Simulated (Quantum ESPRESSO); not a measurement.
# Monolayer H-WTe2: surface electronic structure, part 6 of 10

Aim: the bands that angle-resolved photoemission would see on monolayer H-WTe2, and the vacuum level. Spin–orbit coupling is left out of the bands unless a step names it.

Quantum ESPRESSO 7.5; DFT, PBEsol, plane waves, ultrasoft GBRV pseudopotentials, scalar-relativistic.

So far. Step 2 (The crystal that the slab is cut from): At this level the gap is 0.94 eV on the k-mesh of the self-consistent run, which can miss the band edges.

### 7. Bands by layer

The bands are solved at chosen points on the fixed potential, and their plane-wave coefficients give each state's share by layer.

The input, bands.in:

```
&control
  calculation = 'bands'
  prefix = 'pes'
  outdir = './tmp'
  pseudo_dir = './pp'
  verbosity = 'high'
/
&system
  ibrav = 0
  nat = 3
  ntyp = 2
  ecutwfc = 40.0
  ecutrho = 200.0
  occupations = 'smearing'
  nbnd = 21
  smearing = 'fd'
  degauss = 0.00147
/
&electrons
  conv_thr = 1.8e-08
  mixing_beta = 0.3
  electron_maxstep = 120
  mixing_mode = 'local-TF'
  diago_full_acc = .true.
/
ATOMIC_SPECIES
Te 127.6000 te_pbesol_v1.uspp.F.UPF
W 183.8400 w_pbesol_v1.2.uspp.F.UPF
CELL_PARAMETERS angstrom
 3.452810450 0.000000000 0.000000000
 -1.726405220 2.990221560 0.000000000
 0.000000000 0.000000000 18.587538120
ATOMIC_POSITIONS crystal
Te 0.666666670 0.333333330 0.598621090
W 0.333333330 0.666666670 0.500000000
Te 0.666666670 0.333333330 0.401378910
K_POINTS crystal
48
 0.33333333 0.33333333 0.00000000 1
 0.31666667 0.31666667 0.00000000 1
 0.30000000 0.30000000 0.00000000 1
 0.28333333 0.28333333 0.00000000 1
 0.26666667 0.26666667 0.00000000 1
 0.25000000 0.25000000 0.00000000 1
 ! [... 40 more points ...]
 0.36666667 0.26666667 0.00000000 1
 0.35000000 0.30000000 0.00000000 1
```

Command:

```sh
OMP_NUM_THREADS=1 mpirun -n 4 pw.x -nk 4 -in bands.in > bands.out
```

Output:

```text
[banner, memory and clock lines left out]
Program PWSCF v.7.5 starts

          URL

     Atomic positions and unit cell read from directory:
     ./tmp/pes.save/

     Message from routine setup:
     using ibrav=0 with symmetry is DISCOURAGED, use correct ibrav instead

     G-vector sticks info

     bravais-lattice index     =            0
     lattice parameter (alat)  =       6.5249  a.u.
     unit-cell volume          =    1295.0740 (a.u.)^3
     number of atoms/cell      =            3
     number of atomic types    =            2
     number of electrons       =        26.00
     number of Kohn-Sham states=           21
     kinetic-energy cutoff     =      40.0000  Ry
     charge density cutoff     =     200.0000  Ry
     Exchange-correlation= SLA  PW   PSX  PSC
                           (   1   4  10   8   0   0   0)

     celldm(1)=   6.524866  celldm(2)=   0.000000  celldm(3)=   0.000000
     celldm(4)=   0.000000  celldm(5)=   0.000000  celldm(6)=   0.000000

     crystal axes: (cart. coord. in units of alat)
               a(1) = (   1.000000   0.000000   0.000000 )
               a(2) = (  -0.500000   0.866025   0.000000 )
               a(3) = (   0.000000   0.000000   5.383307 )

     reciprocal axes: (cart. coord. in units 2 pi/alat)
               b(1) = (  1.000000  0.577350 -0.000000 )
               b(2) = (  0.000000  1.154701  0.000000 )
               b(3) = (  0.000000 -0.000000  0.185759 )

     PseudoPot. # 1 for Te read from file:
     ./pp/te_pbesol_v1.uspp.F.UPF
     Pseudo is Ultrasoft + core correction, Zval =  6.0
     Generated by new atomic code, or converted to UPF format
     Using radial grid of  891 points,  5 beta functions with:
                l(1) =   0
                l(2) =   0
                l(3) =   1
                l(4) =   1
                l(5) =   2
     Q(r) pseudized with  6 coefficients,  rinner =    1.800   1.800   1.800
                                                       1.800   1.800

     PseudoPot. # 2 for W  read from file:
     ./pp/w_pbesol_v1.2.uspp.F.UPF
     Pseudo is Ultrasoft + core correction, Zval = 14.0
     Generated by new atomic code, or converted to UPF format
     Using radial grid of  923 points,  8 beta functions with:
                l(1) =   0
                l(2) =   0
                l(3) =   0
                l(4) =   1
                l(5) =   1
                l(6) =   2
                l(7) =   2
                l(8) =   3
     Q(r) pseudized with  6 coefficients,  rinner =    1.350   1.350   1.350
                                                       1.350   1.350   1.350
                                                       1.350

     atomic species   valence    mass     pseudopotential
     Te                6.00   127.60000     Te( 1.00)
     W                14.00   183.84000     W ( 1.00)

     12 Sym. Ops. (no inversion) found

                                    s                        frac. trans.

      isym =  1     identity

 cryst.   s( 1) = (     1          0          0      )
                  (     0          1          0      )
                  (     0          0          1      )

 cart.    s( 1) = (  1.0000000  0.0000000  0.0000000 )
                  (  0.0000000  1.0000000  0.0000000 )
                  (  0.0000000  0.0000000  1.0000000 )

      isym =  2     180 deg rotation - cart. axis [0,1,0]

 cryst.   s( 2) = (    -1          0          0      )
                  (     1          1          0      )
                  (     0          0         -1      )

 cart.    s( 2) = ( -1.0000000  0.0000000  0.0000000 )
                  (  0.0000000  1.0000000  0.0000000 )
                  (  0.0000000  0.0000000 -1.0000000 )

      isym =  3     120 deg rotation - cryst. axis [0,0,1]

 cryst.   s( 3) = (     0          1          0      )
                  (    -1         -1          0      )
                  (     0          0          1      )

 cart.    s( 3) = ( -0.5000000 -0.8660254  0.0000000 )
                  (  0.8660254 -0.5000000  0.0000000 )
                  (  0.0000000  0.0000000  1.0000000 )

      isym =  4     120 deg rotation - cryst. axis [0,0,-1]

 cryst.   s( 4) = (    -1         -1          0      )
                  (     1          0          0      )
                  (     0          0          1      )

 cart.    s( 4) = ( -0.5000000  0.8660254  0.0000000 )
                  ( -0.8660254 -0.5000000  0.0000000 )
                  (  0.0000000  0.0000000  1.0000000 )

      isym =  5     180 deg rotation - cryst. axis [1,-1,0]

 cryst.   s( 5) = (     0         -1          0      )
[...]
cart.    s( 5) = (  0.5000000 -0.8660254  0.0000000 )
[...]
isym =  6     180 deg rotation - cryst. axis [2,1,0]

 cryst.   s( 6) = (     1          1          0      )
[...]
cart.    s( 6) = (  0.5000000  0.8660254  0.0000000 )
[...]
isym =  7     inv. 180 deg rotation - cart. axis [0,0,1]

 cryst.   s( 7) = (     1          0          0      )
[...]
cart.    s( 7) = (  1.0000000  0.0000000  0.0000000 )
[...]
isym =  8     inv. 180 deg rotation - cart. axis [1,0,0]

 cryst.   s( 8) = (    -1          0          0      )
[...]
cart.    s( 8) = ( -1.0000000  0.0000000  0.0000000 )
[...]
isym =  9     inv.  60 deg rotation - cryst. axis [0,0,1]

 cryst.   s( 9) = (    -1         -1          0      )
[...]
cart.    s( 9) = ( -0.5000000  0.8660254  0.0000000 )
[...]
isym = 10     inv.  60 deg rotation - cryst. axis [0,0,-1]

 cryst.   s(10) = (     0          1          0      )
[...]
cart.    s(10) = ( -0.5000000 -0.8660254  0.0000000 )
[...]
isym = 11     inv. 180 deg rotation - cryst. axis [0,1,0]

 cryst.   s(11) = (     1          1          0      )
                  (     0         -1          0      )
                  (     0          0          1      )

 cart.    s(11) = (  0.5000000  0.8660254  0.0000000 )
                  (  0.8660254 -0.5000000  0.0000000 )
                  (  0.0000000  0.0000000  1.0000000 )

      isym = 12     inv. 180 deg rotation - cryst. axis [1,1,0]

 cryst.   s(12) = (     0         -1          0      )
                  (    -1          0          0      )
                  (     0          0          1      )

 cart.    s(12) = (  0.5000000 -0.8660254  0.0000000 )
                  ( -0.8660254 -0.5000000  0.0000000 )
                  (  0.0000000  0.0000000  1.0000000 )

   Cartesian axes

     site n.     atom                  positions (alat units)
[...]
k(   10) = (   0.1833333   0.3175426   0.0000000), wk =   0.0416667
        k(   11) = (   0.1666667   0.2886751   0.0000000), wk =   0.0416667
        k(   12) = (   0.1500000   0.2598076   0.0000000), wk =   0.0416667
        k(   13) = (   0.1333333   0.2309401   0.0000000), wk =   0.0416667
        k(   14) = (   0.1166667   0.2020726   0.0000000), wk =   0.0416667
        k(   15) = (   0.1000000   0.1732051   0.0000000), wk =   0.0416667
        k(   16) = (   0.0833333   0.1443376   0.0000000), wk =   0.0416667
[...]
cryst. coord.
[...]
k(   41) = (   0.4666667   0.0666667   0.0000000), wk =   0.0416667
        k(   42) = (   0.4500000   0.1000000   0.0000000), wk =   0.0416667
        k(   43) = (   0.4333333   0.1333333   0.0000000), wk =   0.0416667
        k(   44) = (   0.4166667   0.1666667   0.0000000), wk =   0.0416667
        k(   45) = (   0.4000000   0.2000000   0.0000000), wk =   0.0416667
        k(   46) = (   0.3833333   0.2333333   0.0000000), wk =   0.0416667
        k(   47) = (   0.3666667   0.2666667   0.0000000), wk =   0.0416667
        k(   48) = (   0.3500000   0.3000000   0.0000000), wk =   0.0416667

     Dense  grid:    61917 G-vectors     FFT dimensions: (  30,  30, 160)

     Smooth grid:    44175 G-vectors     FFT dimensions: (  27,  27, 144)

     Dynamical RAM for                 wfc:       1.77 MB

     Dynamical RAM for     wfc (w. buffer):       1.77 MB

     Dynamical RAM for           str. fact:       1.89 MB

     Dynamical RAM for           local pot:       0.00 MB

     Dynamical RAM for          nlocal pot:       4.39 MB

     Dynamical RAM for                qrad:       5.45 MB

     Dynamical RAM for          rho,v,vnew:       6.13 MB

     Dynamical RAM for           G-vectors:       3.88 MB

     Dynamical RAM for          h,s,v(r/c):       0.08 MB

     Dynamical RAM for          <psi|beta>:       0.02 MB

     Dynamical RAM for                 psi:       3.55 MB

     Dynamical RAM for                hpsi:       3.55 MB

     Dynamical RAM for                spsi:       3.55 MB

     Dynamical RAM for      wfcinit/wfcrot:       3.56 MB

     Dynamical RAM for           addusdens:      90.46 MB

     The potential is recalculated from file :
     ./tmp/pes.save/charge-density

     negative rho (up, down):  6.808E-02 0.000E+00
     Starting wfcs are   21 randomized atomic wfcs

     Band Structure Calculation
     Davidson diagonalization with overlap

     Computing kpt #:     1  of    12 on this pool

     Computing kpt #:     2  of    12 on this pool

     Computing kpt #:     3  of    12 on this pool

     Computing kpt #:     4  of    12 on this pool

     Computing kpt #:     5  of    12 on this pool

     Computing kpt #:     6  of    12 on this pool

     Computing kpt #:     7  of    12 on this pool

     Computing kpt #:     8  of    12 on this pool

     Computing kpt #:     9  of    12 on this pool

     Computing kpt #:    10  of    12 on this pool

     Computing kpt #:    11  of    12 on this pool

     Computing kpt #:    12  of    12 on this pool

     ethr =  6.92E-11,  avg # of iterations = 53.4

     End of band structure calculation

          k = 0.3333 0.5774 0.0000 (  5490 PWs)   bands (ev):

   -72.7032 -36.9473 -36.9414 -36.9332  -9.4054  -9.2486  -4.1039  -3.8767
    -3.1676  -2.3051  -2.0658  -0.8733   1.1844   2.5506   3.0258   4.2239
     5.2637   6.0016   6.2612   8.2159   9.6078

          k = 0.3167 0.5485 0.0000 (  5514 PWs)   bands (ev):

   -72.7032 -36.9498 -36.9416 -36.9305  -9.4231  -9.2599  -4.1441  -3.8661
    -3.0880  -2.2934  -2.0693  -0.8634   1.1522   2.5899   3.0452   4.1638
     5.2763   5.9621   6.3404   8.2126   9.4535

          k = 0.3000 0.5196 0.0000 (  5518 PWs)   bands (ev):

   -72.7033 -36.9535 -36.9419 -36.9246  -9.4802  -9.2956  -4.2093  -3.8258
    -2.9013  -2.2655  -2.0831  -0.8298   1.0681   2.6898   3.0965   3.9954
     5.3590   5.8537   6.5304   8.2044   9.0976

          k = 0.2833 0.4907 0.0000 (  5517 PWs)   bands (ev):

   -72.7034 -36.9561 -36.9426 -36.9179  -9.5799  -9.3571  -4.2390  -3.7459
    -2.6756  -2.2292  -2.1035  -0.7690   0.9624   2.7998   3.1689   3.7810
     5.5165   5.6997   6.7862   8.1864   8.6980

          k = 0.2667 0.4619 0.0000 (  5531 PWs)   bands (ev):

   -72.7036 -36.9572 -36.9436 -36.9110  -9.7206  -9.4436  -4.2099  -3.6211
    -2.4872  -2.1883  -2.0879  -0.6819   0.8642   2.8526   3.2504   3.5946
     5.5268   5.7342   7.0857   8.1440   8.3144

          k = 0.2500 0.4330 0.0000 (  5525 PWs)   bands (ev):

   -72.7038 -36.9563 -36.9447 -36.9041  -9.8965  -9.5520  -4.1185  -3.4507
    -2.4611  -2.1421  -1.9281  -0.5728   0.7921   2.7932   3.3286   3.4893
     5.3597   6.0068   7.3909   7.9917   8.0542

          k = 0.2333 0.4041 0.0000 (  5527 PWs)   bands (ev):

   -72.7041 -36.9532 -36.9464 -36.8973 -10.0991  -9.6780  -3.9707  -3.2381
    -2.5622  -2.0873  -1.6673  -0.4489   0.7514   2.6510   3.3908   3.4417
     5.2179   6.3298   7.4434   7.8983   7.9690

          k = 0.2167 0.3753 0.0000 (  5537 PWs)   bands (ev):

   -72.7045 -36.9486 -36.9482 -36.8908 -10.3192  -9.8164  -3.7789  -2.9901
    -2.7131  -2.0184  -1.3825  -0.3183   0.7335   2.5027   3.3986   3.4276
     5.1151   6.6904   7.1867   7.6819   8.0938

          k = 0.2000 0.3464 0.0000 (  5523 PWs)   bands (ev):

[...]
5.0548   6.9033   7.0631   7.4306   7.8871

          k = 0.1833 0.3175 0.0000 (  5545 PWs)   bands (ev):

[...]
5.0292   6.6321   7.1679   7.3683   7.7018

          k = 0.1667 0.2887 0.0000 (  5551 PWs)   bands (ev):

[...]
5.0231   6.3785   6.9078   7.3025   7.8671

          k = 0.1500 0.2598 0.0000 (  5547 PWs)   bands (ev):

[...]
5.0190   6.1446   6.6582   7.0988   8.1229

          k = 0.1333 0.2309 0.0000 (  5557 PWs)   bands (ev):

[...]
5.0031   5.9318   6.4237   6.9009   8.3000

          k = 0.1167 0.2021 0.0000 (  5565 PWs)   bands (ev):

[...]
4.9676   5.7412   6.2080   6.7206   8.3807

          k = 0.1000 0.1732 0.0000 (  5549 PWs)   bands (ev):

[...]
4.9113   5.5736   6.0147   6.5598   8.2175

          k = 0.0833 0.1443 0.0000 (  5567 PWs)   bands (ev):

[...]
4.8382   5.4292   5.8476   6.4181   8.0705

[...]
k = 0.4667 0.3464 0.0000 (  5502 PWs)   bands (ev):

[...]
4.7037   4.7397   7.4217   7.7553   8.0917

          k = 0.4500 0.3753 0.0000 (  5500 PWs)   bands (ev):

[...]
4.4559   4.8580   7.8248   7.9825   8.3177

          k = 0.4333 0.4041 0.0000 (  5500 PWs)   bands (ev):

[...]
4.5832   5.0462   7.9791   8.1605   8.5616

          k = 0.4167 0.4330 0.0000 (  5512 PWs)   bands (ev):

[...]
4.7237   5.2576   7.9201   8.0513   8.6066

          k = 0.4000 0.4619 0.0000 (  5522 PWs)   bands (ev):

   -72.7035 -36.9655 -36.9428 -36.9075  -9.5746  -9.3646  -4.6061  -3.8729
    -2.5054  -2.0140  -1.7250  -0.8136   0.9338   2.9195   3.4397   3.8317
     4.8712   5.4747   7.4702   8.1074   8.8186

          k = 0.3833 0.4907 0.0000 (  5524 PWs)   bands (ev):

   -72.7034 -36.9604 -36.9424 -36.9157  -9.5134  -9.3217  -4.4482  -3.8621
    -2.6325  -2.1444  -1.9636  -0.8297   1.0051   2.8025   3.2501   3.9542
     5.0184   5.6783   7.0248   8.1546   9.0492

          k = 0.3667 0.5196 0.0000 (  5516 PWs)   bands (ev):

   -72.7033 -36.9550 -36.9419 -36.9235  -9.4593  -9.2846  -4.2887  -3.8627
    -2.8644  -2.2376  -2.0494  -0.8489   1.0855   2.6835   3.1209   4.0756
     5.1511   5.8477   6.6359   8.1901   9.2833

          k = 0.3500 0.5485 0.0000 (  5502 PWs)   bands (ev):

   -72.7032 -36.9500 -36.9415 -36.9302  -9.4204  -9.2585  -4.1569  -3.8710
    -3.0801  -2.2897  -2.0656  -0.8659   1.1550   2.5885   3.0483   4.1779
     5.2409   5.9614   6.3592   8.2103   9.4972

     XML data file, pseudopotentials, collected wavefunctions

                                        0.00s GPU  (     565 calls)
```

Wall time 22 s (4 MPI ranks of Arm Neoverse V2, shared host); 89 s of CPU time.

A(k,E), total over k along the path and E. Zero: valence-band maximum.

Ten even steps from '_' (0.04 eV⁻¹) to '@' (4.83 eV⁻¹), each cell a mean:
```
..______......::::--==%%@@%%++--::........::----====--::....
::..____________..--++**==++++--::......::::--==--==::..::::
..::::::::....::--==--..__..--========::..........--==--....
::::--============::__________::--::::------======------::::
--------::..::::..______________..::::::--::..........::----
....____..::::..____________________..__________________....
____________________________________________________________
::....________________________________________..____....::::
__..::::::::::....::::------::::........::::::::::::::....__
________....--==++++********##**++++==--::..::::..__________
______..::::::--==++----------==****==----::::..::..________
::::::::..::::::::::--========::..::======--------==--::::::
....__..::::..::::==----::::--==::____..::--------::--......
....::----::----==::..________..==::____________..::----::..
====++==--::----..______________..--::______........::======
::::::::====::..__________________..------::::::::....::::::
::....::::--::______________________..::--..____________..::
------::::....::..________________::::::..::::....::::::----
----::::________..::..______....::..____::............::----
____________________..::::::....__________..::....::::..____
____________________________________________........________
____________________________________________________________
```
Columns: k along the path (Å⁻¹) from 0 to 2.87; rows upwards: E (eV) from -7.15 to 3.79.

A(k,E), top over k along the path and E. Zero: valence-band maximum.

Ten even steps from '0' (0.01 eV⁻¹) to '9' (1.55 eV⁻¹), each cell a mean:
```
000001112347985321101222322110
100000001256455320011122231001
000001113431013433211000012100
112212233200000221211111111111
111111121000000012111100000011
000011100000000000000000000000
000000000000000000000000000000
000000000000000000000001000000
000111111111111100011222211000
000001233333233332211111100000
000122222211111234321111110000
222211111111111001233222233222
110011111222222210011222222111
111222222100000121000000012321
445422220000000002200000112344
222233200000000000232111111122
211222100000000000122100000012
322221110000000001111222222223
222100001100000110001111111222
000000000011111000000111112100
000000000000000000000011110000
000000000000000000000000000000
```
Columns: k along the path (Å⁻¹) from 0 to 2.87; rows upwards: E (eV) from -7.15 to 3.79.

A(k,E), middle over k along the path and E. Zero: valence-band maximum.

Ten even steps from '_' (0.01 eV⁻¹) to '@' (1.36 eV⁻¹), each cell a mean:
```
....____..........::::==++==--::..........--==--====--::....
++--....________..::==--::--==--::......::::==****++--::==++
::==**==--::::::====::______::--======--::..::----++%%**--::
::--**%%%%####**==::__________::--::--++**##@@@@@@%%**++--::
****++==--::----::______________..----======--::::::--++****
--::....::--::..____________________......____________..::--
....____________________________________________________....
++==::......______________________________________....--==++
::--========--::::::::--==--::::......::::::....::--==--::::
______......::==++**##%%%%%%##****####==::::----..__________
________....::--++##****##****####++--====--::::::..________
........__..::..::--**%%%%%%##--..::::--::::::::::::::......
________......::::==--::..::--++::____..::::::::::....______
......::::::::::==::__________..==::____________....::::....
::------::..::--..______________..--::____......::::::::::::
......::----::..__________________..::::::--::::::::::::....
....__....--::______________________..::..________________..
............::--..______________..::--::..____________......
........________::::..______..::::..____..______________....
__________________..::------::..__________....______..______
____________________________________________________________
____________________________________________________________
```
Columns: k along the path (Å⁻¹) from 0 to 2.87; rows upwards: E (eV) from -7.15 to 3.79.

[end of part 6 of 10]

[Logs are printed without paths, hosts, clocks, repeated set-up lines and the standing remarks that a program may print on its own settings, such as how far it seeks lower states.]

[Hosts, paths, dates, database ids (printed as entryN), source tags and the programs' standing remarks are cut or masked in the printed files.]

[Maps of the electrostatic potential energy from the unnamed code leave out the sawtooth potential of an applied field or a dipole correction, so their vacuum need not be flat; work functions include it.]
